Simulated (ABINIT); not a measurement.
# Electronic dielectric constant of KZnF₃ from a coarse table of its computed absorption

Cubic KZnF₃ is a transparent fluoride that can host luminescent ions, and anyone who sends light into it needs its refractive index. The index is fixed by absorption far in the ultraviolet. A table of that absorption in steps of 1 eV should yield the electronic dielectric constant, the number of electrons that have responded by the end of the table, and a limit on what lies beyond. The first attempt below contains an error, which is found and corrected further on.

## Two sum rules from causality

A crystal cannot respond before the field acts. This makes $\varepsilon(\omega)-1$ analytic in the upper half of the complex frequency plane, and Cauchy's theorem then gives the Kramers-Kronig relation

$$\varepsilon_1(\omega)-1=\frac{2}{\pi}\,P\!\int_0^\infty\frac{\omega'\varepsilon_2(\omega')}{\omega'^2-\omega^2}\,d\omega' .$$

At $\omega=0$ the absorption is weighted by $1/\omega'$. Far above all transitions the right side becomes $-(2/\pi\omega^2)\int\omega'\varepsilon_2\,d\omega'$. Electrons there respond as if free, with $\varepsilon_1\to1-\omega_p^2/\omega^2$, so

$$\int_0^\infty\omega'\varepsilon_2\,d\omega'=\frac{\pi}{2}\,\omega_p^2 .$$

The first integral favours low energies and the second favours high ones. Below, $E=\hbar\omega$, and the integrals become sums over bins.

| quantity | symbol | value | unit | origin |
| --- | --- | --- | --- | --- |
| volume of the cell | $V$ | 66.43 | Å³ | from the cell |
| valence electrons in the cell: 1 Zn × 2 + 1 K × 1 + 3 F × 7 (filled d shells not counted) | $N$ | 24 | – | counted from the periodic table |
| origin of the cell | $\text{cell}$ | measured (diffraction) | – | structure |
| k-point mesh of the calculation | $\mathbf{k}$ | 8×8×8 | – | setting of the run |
| Lorentzian broadening of the spectrum | $\eta$ | 0.05 | eV | setting of the run |
| width of the energy bins | $\Delta E$ | 1 | eV | chosen condition |
| upper end of the table | $E_{\max}$ | 21 | eV | chosen condition |
| wavelength | $\lambda$ | 405 | nm | chosen condition |

Constants: $\hbar^2/2m_0$ = 3.81 eV Å²; $e^2/4\pi\varepsilon_0$ = 14.4 eV Å; $hc$ = 1239.8 eV nm.

The cell volume is a measured one; starting structures of one or more of the runs came from the Crystallography Open Database.

## The scale of the total strength

The density of the counted electrons is

$$n=\frac{N}{V}=\frac{24}{66.43\ \text{Å}^3}=0.3613\ \text{Å}^{-3},$$

and their free-electron plasma energy follows from

$$(\hbar\omega_p)^2=8\pi n\,\frac{e^2}{4\pi\varepsilon_0}\,\frac{\hbar^2}{2m_0},$$

$$\hbar\omega_p=\sqrt{8\pi\times0.3613\times14.4\times3.81}\ \text{eV}=22.32\ \text{eV}.$$

## Summing the table

The absorption was computed with the PBE functional for independent particles, without local fields.

mean of ε₂ in each bin, with the two integrands at the bin's centre (computed: ABINIT 10.8.3, DFT, PBE, plane waves with norm-conserving potentials (PseudoDojo), scalar-relativistic, independent-particle linear optical response without local fields):

| E (eV) | mean ε₂ | ε₂/E (1/eV) | E·ε₂ (eV) |
| --- | --- | --- | --- |
| 4.5 | 0.0107 | 0.00238 | 0.0481 |
| 5.5 | 0.101 | 0.0184 | 0.555 |
| 6.5 | 0.867 | 0.133 | 5.64 |
| 7.5 | 1.31 | 0.175 | 9.83 |
| 8.5 | 1.23 | 0.145 | 10.5 |
| 9.5 | 0.953 | 0.100 | 9.05 |
| 10.5 | 1.20 | 0.114 | 12.6 |
| 11.5 | 1.49 | 0.130 | 17.1 |
| 12.5 | 1.07 | 0.0856 | 13.4 |
| 13.5 | 1.87 | 0.139 | 25.2 |
| 14.5 | 1.26 | 0.0869 | 18.3 |
| 15.5 | 1.78 | 0.115 | 27.6 |
| 16.5 | 1.47 | 0.0891 | 24.3 |
| 17.5 | 1.16 | 0.0663 | 20.3 |
| 18.5 | 0.957 | 0.0517 | 17.7 |
| 19.5 | 1.55 | 0.0795 | 30.2 |
| 20.5 | 1.95 | 0.0951 | 40.0 |

Adding the third column gives $\sum\varepsilon_2/E=1.625\ \text{eV}^{-1}$, and adding the fourth gives $\sum E\varepsilon_2=282.2\ \text{eV}$. The sums here and below were taken before the entries were rounded; adding the printed entries can change the last digit by one.

With the bin width $\Delta E=1$ eV, the static dielectric constant is

$$\varepsilon_{\mathrm{table}}=\frac{2}{\pi}\sum\frac{\varepsilon_2}{E}\,\Delta E=\frac{2}{\pi}\times1.625\times1.000=1.035 .$$

## A check with no absorption

A limiting case tests this formula. If $\varepsilon_2$ is zero at every energy, nothing responds and the dielectric constant must be that of vacuum, which is one. The formula gives zero.

The fault lies in the left side. The dispersion relation needs a function that vanishes at high frequency, so that the distant part of the contour contributes nothing. There $\varepsilon$ tends to one, and only $\varepsilon-1$ vanishes. The sum is therefore the electrons' contribution, to which the vacuum's 1 must be added:

$$\varepsilon_{\mathrm{table}}=1+\frac{2}{\pi}\sum\frac{\varepsilon_2}{E}\,\Delta E=1+\frac{2}{\pi}\times1.625\times1.000=2.035 .$$

With no absorption this gives one, as it should.

## Electrons that have responded

The f-sum, cut off at the end of the table, gives

$$N_{\mathrm{eff}}=N\,\frac{(2/\pi)\sum E\varepsilon_2\,\Delta E}{(\hbar\omega_p)^2}=\frac{24\times(2/\pi)\times282.2\times1.000}{22.32^2}=8.65 .$$

Since $(\hbar\omega_p)^2$ is itself proportional to $N$, this result does not depend on which shells were counted. It measures oscillator strength and does not say which electrons that strength comes from.

The mean transition energy of the table is

$$\bar E=\sqrt{\frac{\sum E\varepsilon_2}{\sum\varepsilon_2/E}}=\sqrt{\frac{282.2}{1.625}}\ \text{eV}=13.2\ \text{eV}.$$

## What can still come from above

The missing strength of the counted electrons lies above $E_{\max}=21$ eV. Its contribution to $\varepsilon_1(0)$ is its f-sum strength divided by $E^2$, and is largest if all of it sits at $E_{\max}$:

$$\delta\varepsilon_{\max}=\frac{(\hbar\omega_p)^2(1-N_{\mathrm{eff}}/N)}{E_{\max}^2}=\frac{22.32^2\,(1-8.65/24)}{21.00^2}=0.723 .$$

Taking half of this is a guess. It amounts to placing the missing strength at $\sqrt2\,E_{\max}$, roughly 30 eV:

$$\varepsilon_\infty^{\mathrm{est}}=2.035+\frac{0.723}{2}=2.397 .$$

## The index at 405 nm

The photon energy is $E_0=hc/\lambda=1239.8/405\ \text{eV}=3.061$ eV, below the absorption in the table. Dividing each entry of the fourth column by $E^2-E_0^2$ and adding the quotients gives $1.795\ \text{eV}^{-1}$. With the same half tail,

$$n(\lambda)=\sqrt{1+\frac{2}{\pi}\times1.795\times1.000+\frac{0.723}{2}}=1.582 .$$

The sum has grown by about a tenth from its static value. A single oscillator at $\bar E$ would give only about half that growth, because dispersion is governed by the lowest transitions. The tail's own dispersion, of order $(E_0/E_{\max})^2$ or 2 %, is neglected.

| quantity | model | reference value | unit | model less reference |
| --- | --- | --- | --- | --- |
| dielectric constant, table plus half the bound, against the program's sum over transitions (independent particles, no local fields) | 2.397 | 2.330 (a) | – | +0.067 (+2.9 %) |
| dielectric constant from the table alone | 2.035 | 2.330 (a) | – | −0.295 (−12.7 %) |
| refractive index, against the root of the program's ε₁ at that photon energy | 1.582 | 1.562 (a) | – | +0.020 (+1.3 %) |

(a) Full calculation: ABINIT 10.8.3, DFT, PBE, plane waves with norm-conserving potentials (PseudoDojo), scalar-relativistic, independent-particle linear optical response without local fields.

## What the agreement means

The references come from the same calculation as the table, so they test the summation and the tail, not the physics of the crystal. The table alone falls short by 0.295, which lies within the allowance of 0.723 for higher transitions. With half the allowance added, the difference of 0.067 is far smaller than the uncertainty of the guess, about 0.36 either way. The index agrees in the same sense. The reference sum also stops at its last empty band and so lacks a small high-energy part.

The allowance is a strict bound only if the 24 counted electrons are the only ones that respond. In this crystal they are not. The six outer p electrons of the potassium core begin to absorb near the top of the table or not far above it, and the rise of $\varepsilon_2$ in the last two bins may be their onset. The ten 3d electrons of zinc lie close enough to the fluorine p bands to absorb within the table. By the tail formula each further electron raises the ceiling by at most about 0.05, so these sixteen would roughly double it. The actual addition should be much smaller, since much of their strength lies well above 21 eV.

The answer is thus 2.035 from the table, with the strength of 8.65 electrons used up. The counted electrons can add up to 0.723 more, and the uncounted shells soften that limit.

## Use in an optical design

One use is the reflection loss at a polished face. At normal incidence, continuity of the electric and magnetic fields requires $1+r=t$ and $1-r=nt$, hence $r=(1-n)/(1+n)$. The reflected fraction $r^2$ is about 5 % per face. An error of 0.1 in the index, about what the unknown tail allows, shifts this by between one and two percentage points, which is tolerable in a first estimate of light throughput.

For the real crystal there is a further error. PBE transition energies are too low, which by itself raises the computed response, and leaving out local fields usually raises it too. A lens or prism, which needs the index to the fourth decimal, therefore requires a measurement.

Measured cost: 0.72 s on 4 threads of Arm Neoverse V1, shared host (ABINIT, optical spectrum, PBE, KZnF3, 5 atoms, k-mesh 8×8×8, cutoff 90 Ry). The earlier runs whose files it reads are not counted.
